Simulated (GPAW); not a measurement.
# Fe: what the settings do to the optical spectrum

Aim: to see which settings the spectrum of Fe depends on, and what each costs. The cell comes from an older database entry, whose edges can differ from later determinations, mostly by under a per cent.

Main program and level: GPAW 26.7.0; DFT, PBE, plane-wave PAW (GPAW data sets), scalar-relativistic, RPA, optical limit.

Report form: the programs' logs are mostly left out.

The database entry behind the starting cell differs from later determinations by our own check (an axis about 0.7 % long against later determinations), so it need not match the best structure at ambient conditions.

## Step 1: The structure

Symmetry: Im-3m, No. 229, cubic system. The conventional cell has a = 2.886 Å, b = 2.886 Å, c = 2.886 Å, α = 90.00°, β = 90.00°, γ = 90.00°. Nearest to Fe lie 8 Fe at 2.50 Å.

Structure file:

```
Fe
1.0
    -1.44300    1.44300    1.44300
     1.44300   -1.44300    1.44300
     1.44300    1.44300   -1.44300
Fe
1
Direct
  0.00000 0.00000 0.00000
```

## Step 2: Ground state

The self-consistent density comes first; it also tells whether there is a gap, which decides the occupations and the need for a Drude term.

This step: DFT, PBE, plane-wave PAW (GPAW data sets), scalar-relativistic, ground state (GPAW 26.7.0).

Input file gs.py:

```python
from ase import Atoms
from ase.dft.bandgap import bandgap
from gpaw import GPAW, PW, FermiDirac

atoms = Atoms(['Fe'],
              cell=[[-1.443000000000, 1.443000000000, 1.443000000000],
                    [1.443000000000, -1.443000000000, 1.443000000000],
                    [1.443000000000, 1.443000000000, -1.443000000000]],
              scaled_positions=[[0.000000000000, 0.000000000000, 0.000000000000]],
              pbc=[True, True, True])
atoms.set_initial_magnetic_moments([3.0])
atoms.calc = GPAW(mode=PW(500), xc='PBE', kpts={'size': (11, 11, 11), 'gamma': True},
                  occupations=FermiDirac(0.05), maxiter=150, txt='gs.txt')
print('energy (eV)', atoms.get_potential_energy())
print('Fermi level (eV)', atoms.calc.get_fermi_level())
print('valence electrons', atoms.calc.get_number_of_electrons())
print('gap (eV)', bandgap(atoms.calc, output=None)[0])
print('direct gap (eV)', bandgap(atoms.calc, direct=True, output=None)[0])
print('moments', atoms.get_magnetic_moments().round(3).tolist())
atoms.calc.write('gs.gpw')
```

Command:

```bash
> OMP_NUM_THREADS=1 python gs.py
```

Elapsed: 8.7 s, on 1 thread of Arm Neoverse V2, shared host; peak memory 0.13 GiB.

Read-outs, printed or worked out from the files:

| Quantity | Value |
| --- | --- |
| energy | -9.005 eV |
| Fermi energy | 9.286 eV |
| electrons | 8 |
| site moments | 2.301 μB |

There are states at the Fermi level within the smearing, so the occupations stay smeared and the carriers get a Drude term.

## Step 3: Bands for the response

The response needs many more empty bands than the density does.

This step: DFT, PBE, plane-wave PAW (GPAW data sets), scalar-relativistic, bands at fixed density (GPAW 26.7.0).

Input file nscf.py:

```python
from ase.dft.bandgap import bandgap
from gpaw import GPAW, FermiDirac

calc = GPAW('gs.gpw').fixed_density(kpts={'size': (24, 24, 24), 'gamma': True}, nbands=20, convergence={'bands': 14},
                                    occupations=FermiDirac(0.05), txt='nscf.txt')
print('gap (eV)', bandgap(calc, output=None)[0])
print('direct gap (eV)', bandgap(calc, direct=True, output=None)[0])
print('top band over the Fermi level (eV)', min(calc.get_eigenvalues(kpt=k)[13] for k in range(len(calc.get_ibz_k_points()))) - calc.get_fermi_level())
calc.write('full.gpw', mode='all')
```

Command:

```bash
> OMP_NUM_THREADS=1 python nscf.py
```

Wall time 76 s (1 thread); peak memory 0.25 GiB.

## Step 4: Dielectric function, RPA

Transitions between filled and empty bands, summed over the zone, give the optical response, so mesh, band count and broadening shape it.

The induced potential is part of this response.

This step: DFT, PBE, plane-wave PAW (GPAW data sets), scalar-relativistic, RPA, optical limit (GPAW 26.7.0).

Input file df.py:

```python
from gpaw.response.df import DielectricFunction

df = DielectricFunction('full.gpw', frequencies={'type': 'nonlinear', 'domega0': 0.03, 'omega2': 8},
                        ecut=50,
                        eta=0.15,
                        nbands=14,
                        rate=0.1,
                        txt='df.txt')
for direction in ['x']:
    df.get_dielectric_function(xc='RPA', direction=direction, filename=f'df_{direction}.csv')
```

Command:

```bash
> OMP_NUM_THREADS=1 python df.py
```

The job ended after 18 s (1 thread; peak memory 0.21 GiB).

This step gave:

- main peak of the optical conductivity above 1 eV, first axis: 2.842 eV

The Im ε, E ∥ x by photon energy; read off at these points:

photon energy (eV), Im ε, E ∥ x and a bar:
```
     0.50         82 ##############################
     1.00         32 ###########
     1.50         21 #######
     2.00         18 ######
     2.50         19 ######
     2.74         19 #######
     3.00         17 ######
     3.50         12 ####
     4.00          6 ##
     4.50          5 #
     5.00          5 #
     5.50          4 #
     6.00          4 #
     6.39          5 #
     6.50          5 #
     7.00          3 #
     7.50          2 
     8.00          2 
     8.50          2 
     9.00          2 
     9.50          3 #
    10.00          2 
    10.50          2 
    11.00          2 
    11.50          2 
    12.00          2 
    12.50          2 
    13.00          2 
    13.50          1 
    14.00          1 
    14.50          1
```

The most distinct maxima of the Im ε, E ∥ x lie at 2.74 and 6.39 eV, the highest at 2.74 eV. 

## Step 5: Carrier damping, 0.4 eV

The carriers' scattering rate is a typed number in the Drude term.

df.py: that of step 4 with these lines changed.

```diff
@@ -6,3 +6,3 @@
                         nbands=14,
-                        rate=0.1,
+                        rate=0.4,
                         txt='df.txt')
```

Command:

```bash
> OMP_NUM_THREADS=1 python df.py
```

Wall time 16 s (1 thread); peak memory 0.21 GiB.

Numbers from this step:

| Property | Result |
| --- | --- |
| main peak of the optical conductivity above 1 eV, first axis | 2.835 eV |

The runs together. Im ε against photon energy; read off at these points:

```tsv
photon energy (eV)	base run	carrier damping, 0.4 eV
0.50	81.9	-
1.00	31.5	-
1.50	20.7	26.2
2.00	18.3	20.7
2.50	18.7	20.0
2.74	19.2	20.2
3.00	17.4	18.2
3.50	12.2	12.7
4.00	6.39	6.72
4.50	5.03	5.26
5.00	4.67	4.84
5.50	3.66	3.79
6.00	3.56	3.66
6.39	5.09	5.17
6.50	5.00	5.08
7.00	3.10	3.16
7.50	2.23	2.28
8.00	1.84	1.89
8.50	2.03	2.06
9.00	2.45	2.48
9.50	2.58	2.60
10.00	2.49	2.51
10.50	2.15	2.17
11.00	1.93	1.95
11.50	2.03	2.04
12.00	1.89	1.91
12.50	1.72	1.73
13.00	1.62	1.63
13.50	1.41	1.41
14.00	1.29	1.29
14.50	1.20	1.21
```

The conductivity's main peak above 1 eV stays at 2.84 eV, at about the same cost with the bands' step included (this step alone took 16 s, against 18 s).

## Step 6: Fewer bands

The geometry of step 4 again, with the band count changed.

How many empty bands does the window need?

df.py: that of step 5 with these lines changed.

```diff
@@ -5,4 +5,4 @@
                         eta=0.15,
-                        nbands=14,
-                        rate=0.4,
+                        nbands=7,
+                        rate=0.1,
                         txt='df.txt')
```

Command:

```bash
> OMP_NUM_THREADS=1 python df.py
```

It took 13 s on 1 thread; peak memory 0.21 GiB.

Read-outs, printed or worked out from the files:

```
main peak of the optical conductivity above 1 eV, first axis : 2.845 eV
```

The runs together. The Im ε by photon energy; read off at these points:

```tsv
photon energy (eV)	base run	fewer bands
0.50	81.9	81.9
1.00	31.5	31.5
1.50	20.7	20.7
2.00	18.3	18.3
2.50	18.7	18.7
2.74	19.2	19.3
3.00	17.4	17.5
3.50	12.2	12.2
4.00	6.39	6.43
4.50	5.03	5.06
5.00	4.67	4.70
5.50	3.66	3.67
6.00	3.56	3.59
6.39	5.09	5.14
6.50	5.00	5.05
7.00	3.10	3.12
7.50	2.23	2.25
8.00	1.84	1.85
8.50	2.03	2.04
9.00	2.45	2.48
9.50	2.58	2.52
10.00	2.49	2.38
10.50	2.15	1.97
11.00	1.93	1.69
11.50	2.03	1.39
12.00	1.89	1.07
12.50	1.72	0.850
13.00	1.62	0.716
13.50	1.41	0.568
14.00	1.29	0.482
14.50	1.20	0.417
```

The conductivity's main peak above 1 eV stays at 2.84 eV, at about the same cost with the bands' step included (this step alone took 13 s, against 18 s).

The most distinct maxima of the Im ε (base run) lie at 2.74 and 6.39 eV, the highest at 2.74 eV. 

## Step 7: Local-field cutoff, 100 eV

Local fields come from the short-wavelength part of the response; the cutoff sets how many plane waves describe it.

df.py: that of step 6 with these lines changed.

```diff
@@ -3,5 +3,5 @@
 df = DielectricFunction('full.gpw', frequencies={'type': 'nonlinear', 'domega0': 0.03, 'omega2': 8},
-                        ecut=50,
+                        ecut=100,
                         eta=0.15,
-                        nbands=7,
+                        nbands=14,
                         rate=0.1,
```

Command:

```bash
> OMP_NUM_THREADS=1 python df.py
```

The job ended after 17 s (1 thread; peak memory 0.21 GiB).

This step gave:

| Quantity | Value |
| --- | --- |
| main peak of the optical conductivity above 1 eV, first axis | 2.844 eV |

The runs together. Table of Im ε by photon energy; read off at these points:

```tsv
photon energy (eV)	base run	local-field cutoff, 100 eV
0.50	81.9	81.9
1.00	31.5	31.5
1.50	20.7	20.7
2.00	18.3	18.3
2.50	18.7	18.6
2.74	19.2	19.2
3.00	17.4	17.4
3.50	12.2	12.2
4.00	6.39	6.40
4.50	5.03	5.04
5.00	4.67	4.68
5.50	3.66	3.67
6.00	3.56	3.57
6.39	5.09	5.13
6.50	5.00	5.05
7.00	3.10	3.13
7.50	2.23	2.25
8.00	1.84	1.86
8.50	2.03	2.04
9.00	2.45	2.47
9.50	2.58	2.59
10.00	2.49	2.51
10.50	2.15	2.17
11.00	1.93	1.95
11.50	2.03	2.04
12.00	1.89	1.91
12.50	1.72	1.74
13.00	1.62	1.65
13.50	1.41	1.43
14.00	1.29	1.31
14.50	1.20	1.22
```

The conductivity's main peak above 1 eV stays at 2.84 eV, at about the same cost with the bands' step included (this step alone took 17 s, against 18 s).

The most distinct maxima of the Im ε (base run) lie at 2.74 and 6.39 eV, the highest at 2.74 eV. 

## Step 8: Coarser mesh, 16×16×16

A change of the response mesh tests the sum over the zone.

This step: DFT, PBE, plane-wave PAW (GPAW data sets), scalar-relativistic, bands at fixed density (GPAW 26.7.0).

nscf.py: that of step 3 with these lines changed.

```diff
@@ -3,3 +3,3 @@
 
-calc = GPAW('gs.gpw').fixed_density(kpts={'size': (24, 24, 24), 'gamma': True}, nbands=20, convergence={'bands': 14},
+calc = GPAW('gs.gpw').fixed_density(kpts={'size': (16, 16, 16), 'gamma': True}, nbands=20, convergence={'bands': 14},
                                     occupations=FermiDirac(0.05), txt='nscf.txt')
```

Command:

```bash
> OMP_NUM_THREADS=1 python nscf.py
```

Run time: 28 s. Hardware: 1 thread; peak memory 0.17 GiB.

## Step 9: Dielectric function on the coarser mesh, 16×16×16

This step: DFT, PBE, plane-wave PAW (GPAW data sets), scalar-relativistic, RPA, optical limit (GPAW 26.7.0).

df.py: that of step 7 with these lines changed.

```diff
@@ -3,3 +3,3 @@
 df = DielectricFunction('full.gpw', frequencies={'type': 'nonlinear', 'domega0': 0.03, 'omega2': 8},
-                        ecut=100,
+                        ecut=50,
                         eta=0.15,
```

Command:

```bash
> OMP_NUM_THREADS=1 python df.py
```

It took 7.2 s on 1 thread; peak memory 0.19 GiB.

The sum runs over mesh points 0.19 Å⁻¹ apart with no interpolation, so peaks are partly noise of the mesh, and the Drude plasma energy, a sum over the Fermi surface, isn't converged.

The Im ε has structure finer than the step of the table below, so its rows give means over 0.5 eV, whole bins alone (the curve runs from 0.305 to 15.0 eV). Peaks (eV: height): dielectric function on the coarser mesh, 16×16×16 2.70: 20.4.

The runs together. The Im ε by photon energy; means over each step:

```tsv
photon energy (eV)	base run	dielectric function on the coarser mesh, 16×16×16
1.0	32.3	31.4
1.5	21.1	21.4
2.0	18.4	17.7
2.5	18.7	19.0
3.0	17.3	17.0
3.5	11.9	11.9
4.0	6.41	6.59
4.5	5.04	5.09
5.0	4.58	4.54
5.5	3.70	3.69
6.0	3.75	3.90
6.5	4.82	4.60
7.0	3.15	3.27
7.5	2.20	2.27
8.0	1.84	1.80
8.5	2.03	1.88
9.0	2.43	2.52
9.5	2.61	2.65
10.0	2.50	2.51
10.5	2.15	2.15
11.0	1.95	1.96
11.5	1.99	1.88
12.0	1.89	2.00
12.5	1.74	1.73
13.0	1.61	1.58
13.5	1.41	1.37
14.0	1.29	1.29
14.5	1.19	1.26
```

## Step 10: Summary of results

```json
{
  "main peak of the optical conductivity above 1 eV, first axis": "2.84 eV"
}
```

The conductivity's main peak above 1 eV changes by under 1 % in “carrier damping, 0.4 eV”, “fewer bands” and “local-field cutoff, 100 eV”. The carriers' damping of 0.1 eV is typed, not computed; it shapes the response at the lowest energies. The magnetic state comes from one start and need not be the lowest. The sum runs over mesh points, so small or evenly spaced maxima can still be ripples of the mesh. In this version of GPAW the matrix elements of the optical limit are incomplete, which can lower ε − 1 by up to a tenth where first-row anions or d states rule, and shift it by more in d metals. GPAW's carrier term has the form −ωp²/(ω + i·rate)², which damps like twice the rate and fails at low energy, so the curves leave the lowest energies out.

[Machine, clock and banner lines and Python warnings are left out of the logs.]

[Logs are printed without paths, hosts, clocks, repeated set-up lines and the standing remarks that a program may print on its own settings, such as how far it seeks lower states.]

[Hosts, paths, dates, database ids (printed as entryN), source tags and the programs' standing remarks are cut or masked in the printed files.]
